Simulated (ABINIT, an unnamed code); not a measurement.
**Ta (Im-3m): phonons and their coupling to the electrons**

How strong is the electron-phonon coupling in Ta (Im-3m)?

Main program and level: ABINIT 10.8.3; DFT PBE, scalar-relativistic, plane waves, PseudoDojo norm-conserving pseudopotentials.

### 1. Starting point

Symmetry: Im-3m, No. 229, cubic system. Conventional cell: a = 3.303 Å, b = 3.303 Å, c = 3.303 Å, α = 90.00°, β = 90.00°, γ = 90.00°. Ta has 8 Ta at 2.86 Å nearest.

As a file:

```cif
data_structure
_symmetry_space_group_name_H-M 'Im-3m'
_symmetry_Int_Tables_number 229
_cell_length_a 3.3026
_cell_length_b 3.3026
_cell_length_c 3.3026
_cell_angle_alpha 90.000
_cell_angle_beta 90.000
_cell_angle_gamma 90.000
_cell_volume 36.02
loop_
_atom_site_label
_atom_site_type_symbol
_atom_site_symmetry_multiplicity
_atom_site_Wyckoff_symbol
_atom_site_fract_x
_atom_site_fract_y
_atom_site_fract_z
_atom_site_occupancy
Ta1 Ta 2 a 0.00000 0.00000 0.00000 1
```

### 2. A probe with smearing

A first run with smearing and empty bands tells whether the crystal has a gap, which decides between fixed occupations and smearing later on.

probe.abi

```
# ground state
tolvrs 1.0d-08
prtden 1
prtwf 1

# basis, mesh and filling
ecut 25.0
ngkpt 8 8 8
nshiftk 1
shiftk 0.0 0.0 0.0
istwfk *1
occopt 7
tsmear 0.005
nband 12
nstep 100
diemac 9.0
prtebands 0
prtgsr 0

# cell and atoms
acell 5.404807309 5.404807309 5.404807309
rprim 
    -0.5773502692 0.5773502692 0.5773502692
    0.5773502692 -0.5773502692 0.5773502692
    0.5773502692 0.5773502692 -0.5773502692
ntypat 1
znucl 73
natom 1
typat 1
xred 
    0.0 0.0 0.0
pp_dirpath "./pseudo"
pseudos "Ta.upf"
```

Command:

```sh
$ OMP_NUM_THREADS=1 mpirun -n 16 abinit probe.abi > probe.log
```

Numbers of over 12 decimals in the logs are rounded to 6 here.

probe.abo, the main output file:

```text
[banners, grids, parts of the stress and lines that vanish by symmetry left out]
- input  file    -> probe.abi
- output file    -> probe.abo
- root for input  files -> probei
[...]
Symmetries : space group Im -3 m (#229); Bravais cI (body-center cubic)
[...]
mpw =         736          nfft =       19683          nkpt =          29
[...]
== DATASET  1 ==================================================================
[...]
-    --> not optimal distribution: autoparal keyword recommended in input file <--
[...]
cutoff_energies: {ecut:  25.0, pawecutdg:  -1.0, }
[...]
ETOT  1  -65.086383659542    -6.509E+01 2.848E-01 1.268E+01
 ETOT  2  -65.104027820653    -1.764E-02 8.181E-03 1.276E+00
 ETOT  3  -65.104368895877    -3.411E-04 3.073E-03 1.339E-03
 ETOT  4  -65.104369345013    -4.491E-07 1.055E-03 6.824E-06
 ETOT  5  -65.104369346811    -1.798E-09 1.192E-03 1.202E-08
 ETOT  6  -65.104369346813    -1.933E-12 2.083E-04 5.777E-11
 At SCF step    6       vres2   =  5.78E-11 < tolvrs=  1.00E-08 =>converged.
[...]
sigma(1 1)= -1.62363721E-05  sigma(3 2)=  0.00000000E+00
  sigma(2 2)= -1.62363721E-05  sigma(3 1)=  0.00000000E+00
  sigma(3 3)= -1.62363721E-05  sigma(2 1)=  0.00000000E+00
[...]
convergence: {deltae: -1.933E-12, res2:  5.777E-11, residm:  2.083E-04, diffor: null, }
etotal    :  -6.51043693E+01
[...]
sigma(1 1)= -1.62363721E-05  sigma(3 2)=  0.00000000E+00
  sigma(2 2)= -1.62363721E-05  sigma(3 1)=  0.00000000E+00
  sigma(3 3)= -1.62363721E-05  sigma(2 1)=  0.00000000E+00
[...]
- sigma(1 1)= -4.77690560E-01  sigma(3 2)=  0.00000000E+00
- sigma(2 2)= -4.77690560E-01  sigma(3 1)=  0.00000000E+00
- sigma(3 3)= -4.77690560E-01  sigma(2 1)=  0.00000000E+00
[...]
fcart     -0.0000000000E+00 -0.0000000000E+00 -0.0000000000E+00
           strten     -1.6236372105E-05 -1.6236372105E-05 -1.6236372105E-05
================================================================================

[key lines of the parts left out:]
pressure_GPa:   4.7769E-01
```

Elapsed: 2.5 s, on 16 MPI ranks of Arm Neoverse V1, shared host; 38 s of CPU time.

Numbers from this step:

```
volume per atom   : 18.01 Å³
pressure          : 0.4777 GPa
gap on the k-mesh : 0 eV
```

No gap opens on this mesh, so smearing is kept; the printed pressure holds the stress of the finite basis too.

### 3. Relaxing the cell and atoms

The harmonic expansion needs vanishing forces, and a free crystal bears no stress, so cell and atoms are brought to rest. Stress is more sensitive to the basis than forces are: the last 3 Ha under the cutoff are smoothed with ecutsm, and the cutoff is raised above that of the later runs.

relax.abi

```
# relaxation
ionmov 2
optcell 2
dilatmx 1.08
ntime 40
tolmxf 1.0d-05
tolvrs 1.0d-14
prtwf 0
prtden 0
chksymtnons 0

# basis, mesh and filling
ecut 32.0
ecutsm 3.0
ngkpt 12 12 12
nshiftk 1
shiftk 0.0 0.0 0.0
istwfk *1
occopt 7
tsmear 0.01
nband 12
nstep 100
diemac 1000000.0
prtebands 0
prtgsr 0

# cell and atoms
acell 5.404807309 5.404807309 5.404807309
rprim 
    -0.5773502692 0.5773502692 0.5773502692
    0.5773502692 -0.5773502692 0.5773502692
    0.5773502692 0.5773502692 -0.5773502692
ntypat 1
znucl 73
natom 1
typat 1
xred 
    0.0 0.0 0.0
pp_dirpath "./pseudo"
pseudos "Ta.upf"
```

Command:

```sh
$ OMP_NUM_THREADS=1 mpirun -n 16 abinit relax.abi > relax.log
```

relax.abo, the main output file:

```text
[banners, grids, parts of the stress and lines that vanish by symmetry left out]
- input  file    -> relax.abi
- output file    -> relax.abo
- root for input  files -> relaxi
[...]
Symmetries : space group Im -3 m (#229); Bravais cI (body-center cubic)
[...]
mpw =        1345          nfft =       27000          nkpt =          72
[...]
== DATASET  1 ==================================================================
[...]
cutoff_energies: {ecut:  32.0, pawecutdg:  -1.0, }
[...]
ETOT  1  -65.086091373452    -6.509E+01 1.683E-01 1.865E+01
 ETOT  2  -65.104052768566    -1.796E-02 1.070E-02 1.397E+00
 ETOT  3  -65.104328654611    -2.759E-04 3.496E-03 1.408E-03
 ETOT  4  -65.104328961762    -3.072E-07 2.001E-03 6.897E-06
 ETOT  5  -65.104328962899    -1.137E-09 8.833E-04 1.877E-08
[...]
At SCF step    8       vres2   =  9.18E-16 < tolvrs=  1.00E-14 =>converged.
[...]
sigma(1 1)= -1.02096941E-04  sigma(3 2)=  0.00000000E+00
  sigma(2 2)= -1.02096941E-04  sigma(3 1)=  0.00000000E+00
  sigma(3 3)= -1.02096941E-04  sigma(2 1)=  0.00000000E+00
[...]
convergence: {deltae: -1.521E-12, res2:  9.176E-16, residm:  2.809E-04, diffor: null, }
etotal    :  -6.51043290E+01
[...]
ETOT  1  -65.104211507212    -6.510E+01 1.032E-04 1.042E+00
[...]
At SCF step    7       vres2   =  7.72E-15 < tolvrs=  1.00E-14 =>converged.
[...]
sigma(1 1)= -4.08606917E-05  sigma(3 2)=  0.00000000E+00
  sigma(2 2)= -4.08606917E-05  sigma(3 1)=  0.00000000E+00
  sigma(3 3)= -4.08606917E-05  sigma(2 1)=  0.00000000E+00
[...]
convergence: {deltae: -8.811E-13, res2:  7.725E-15, residm:  4.095E-05, diffor: null, }
etotal    :  -6.51044088E+01
[...]
ETOT  1  -65.104332700202    -6.510E+01 3.348E-05 4.819E-01
[...]
At SCF step    7       vres2   =  3.67E-15 < tolvrs=  1.00E-14 =>converged.
[...]
sigma(1 1)= -5.92250141E-07  sigma(3 2)=  0.00000000E+00
  sigma(2 2)= -5.92250141E-07  sigma(3 1)=  0.00000000E+00
  sigma(3 3)= -5.92250141E-07  sigma(2 1)=  0.00000000E+00
[...]
convergence: {deltae:  7.532E-13, res2:  3.669E-15, residm:  1.145E-05, diffor: null, }
etotal    :  -6.51044245E+01
[...]
ETOT  1  -65.104424527928    -6.510E+01 7.580E-06 1.055E-04
[...]
ETOT  5  -65.104424548082    -5.969E-13 4.653E-06 1.422E-13
 ETOT  6  -65.104424548082    -1.705E-13 2.165E-06 4.316E-16
 At SCF step    6       vres2   =  4.32E-16 < tolvrs=  1.00E-14 =>converged.
[...]
sigma(1 1)= -3.51937689E-09  sigma(3 2)=  0.00000000E+00
  sigma(2 2)= -3.51937689E-09  sigma(3 1)=  0.00000000E+00
  sigma(3 3)= -3.51937689E-09  sigma(2 1)=  0.00000000E+00
[...]
convergence: {deltae: -1.705E-13, res2:  4.316E-16, residm:  2.165E-06, diffor: null, }
etotal    :  -6.51044245E+01
[...]
At Broyd/MD step   4, gradients are converged :
[...]
sigma(1 1)= -3.51937689E-09  sigma(3 2)=  0.00000000E+00
  sigma(2 2)= -3.51937689E-09  sigma(3 1)=  0.00000000E+00
  sigma(3 3)= -3.51937689E-09  sigma(2 1)=  0.00000000E+00
[...]
- sigma(1 1)= -1.03543643E-04  sigma(3 2)=  0.00000000E+00
- sigma(2 2)= -1.03543643E-04  sigma(3 1)=  0.00000000E+00
- sigma(3 3)= -1.03543643E-04  sigma(2 1)=  0.00000000E+00
[...]
fcart     -0.0000000000E+00 -0.0000000000E+00 -0.0000000000E+00
           strten     -3.5193768906E-09 -3.5193768906E-09 -3.5193768941E-09
================================================================================

[key lines of the parts left out:]
pressure_GPa:   1.0354E-04
Total energy (etotal) [Ha]= -6.51044245480819E+01
```

Wall time 11 s (16 MPI ranks); 3 min of CPU time.

Step by step:

| step | energy less that of the first step (eV) | largest force (eV/Å) | volume (Å³) |
| --- | --- | --- | --- |
| 1 | 0.0000 | 0.0000 | 18.01 |
| 2 | -0.0022 | 0.0000 | 18.18 |
| 3 | -0.0026 | 0.0000 | 18.29 |
| 4 | -0.0026 | 0.0000 | 18.29 |

| conventional cell, symmetrised | before | after | change |
| --- | --- | --- | --- |
| a (Å) | 3.303 | 3.320 | +0.5 % |
| b (Å) | 3.303 | 3.320 | +0.5 % |
| c (Å) | 3.303 | 3.320 | +0.5 % |
| volume (Å³/atom) | 18.01 | 18.29 | +1.6 % |

The relaxed structure:

```xyz
1
Lattice="-1.6598 1.6598 1.6598 1.6598 -1.6598 1.6598 1.6598 1.6598 -1.6598" Properties=species:S:1:pos:R:3 pbc="T T T"
Ta    0.0000    0.0000    0.0000
```

Numbers from this step:

* volume per atom: 18.29 Å³
* pressure: 1.04e-4 GPa

The volume changes by +1.6 % in this run and stands +1.6 % from the first cell.

### 4. Self-consistent run for the response

First-order wavefunctions inherit every error of the ground state, hence the very tight tolvrs. Smearing stays on, as the first look found no gap above 0.3 eV.

gs.abi

```
# ground state
tolvrs 1.0d-16
prtden 1
prtwf 1

# basis, mesh and filling
ecut 25.0
ngkpt 12 12 12
nshiftk 1
shiftk 0.0 0.0 0.0
istwfk *1
occopt 7
tsmear 0.01
nband 12
nstep 100
diemac 1000000.0
prtebands 0
prtgsr 0

# cell and atoms
acell 5.43274471 5.43274471 5.43274471
rprim 
    -0.5773502692 0.5773502692 0.5773502692
    0.5773502692 -0.5773502692 0.5773502692
    0.5773502692 0.5773502692 -0.5773502692
ntypat 1
znucl 73
natom 1
typat 1
xred 
    0.0 0.0 0.0
pp_dirpath "./pseudo"
pseudos "Ta.upf"
```

Command:

```sh
$ OMP_NUM_THREADS=1 mpirun -n 16 abinit gs.abi > gs.log
```

gs.abo, the main output file:

```text
[banners, grids, parts of the stress and lines that vanish by symmetry left out]
- input  file    -> gs.abi
- output file    -> gs.abo
- root for input  files -> gsi
[...]
Symmetries : space group Im -3 m (#229); Bravais cI (body-center cubic)
[...]
mpw =         747          nfft =       19683          nkpt =          72
[...]
== DATASET  1 ==================================================================
[...]
cutoff_energies: {ecut:  25.0, pawecutdg:  -1.0, }
[...]
ETOT  1  -65.087734590510    -6.509E+01 2.109E-01 1.430E+01
 ETOT  2  -65.103934807878    -1.620E-02 3.988E-02 1.157E+00
 ETOT  3  -65.104252107767    -3.173E-04 2.853E-03 1.690E-03
 ETOT  4  -65.104252645445    -5.377E-07 4.261E-03 9.726E-06
 ETOT  5  -65.104252648095    -2.650E-09 2.714E-03 3.014E-08
 ETOT  6  -65.104252648102    -6.523E-12 1.584E-03 7.355E-11
 ETOT  7  -65.104252648102    -7.674E-13 7.266E-04 1.476E-12
 ETOT  8  -65.104252648102     6.679E-13 3.643E-04 5.867E-16
 ETOT  9  -65.104252648102    -4.121E-13 4.107E-04 1.027E-17
 At SCF step    9       vres2   =  1.03E-17 < tolvrs=  1.00E-16 =>converged.
[...]
sigma(1 1)=  1.93404303E-05  sigma(3 2)=  0.00000000E+00
  sigma(2 2)=  1.93404303E-05  sigma(3 1)=  0.00000000E+00
  sigma(3 3)=  1.93404303E-05  sigma(2 1)=  0.00000000E+00
[...]
convergence: {deltae: -4.121E-13, res2:  1.027E-17, residm:  4.107E-04, diffor: null, }
etotal    :  -6.51042526E+01
[...]
sigma(1 1)=  1.93404303E-05  sigma(3 2)=  0.00000000E+00
  sigma(2 2)=  1.93404303E-05  sigma(3 1)=  0.00000000E+00
  sigma(3 3)=  1.93404303E-05  sigma(2 1)=  0.00000000E+00
[...]
- sigma(1 1)=  5.69015106E-01  sigma(3 2)=  0.00000000E+00
- sigma(2 2)=  5.69015106E-01  sigma(3 1)=  0.00000000E+00
- sigma(3 3)=  5.69015106E-01  sigma(2 1)=  0.00000000E+00
[...]
fcart     -0.0000000000E+00 -0.0000000000E+00 -0.0000000000E+00
           strten      1.9340430343E-05  1.9340430343E-05  1.9340430343E-05
================================================================================

[key lines of the parts left out:]
pressure_GPa:  -5.6902E-01
```

It took 3.9 s on 16 MPI ranks.

Numbers from this step:

- pressure: -0.5690 GPa

The cell stands at -0.57 GPa: the relaxation ran with a smoothed and higher cutoff, and the difference is a stress of the finite basis.

[end of part 1 of 7]

[Host names and launcher messages were left out of these logs when they were recorded.]

[Logs are printed without paths, hosts, clocks, repeated set-up lines and the standing remarks that a program may print on its own settings, such as how far it seeks lower states.]

[Hosts, paths, dates, database ids (printed as entryN), source tags and the programs' standing remarks are cut or masked in the printed files.]
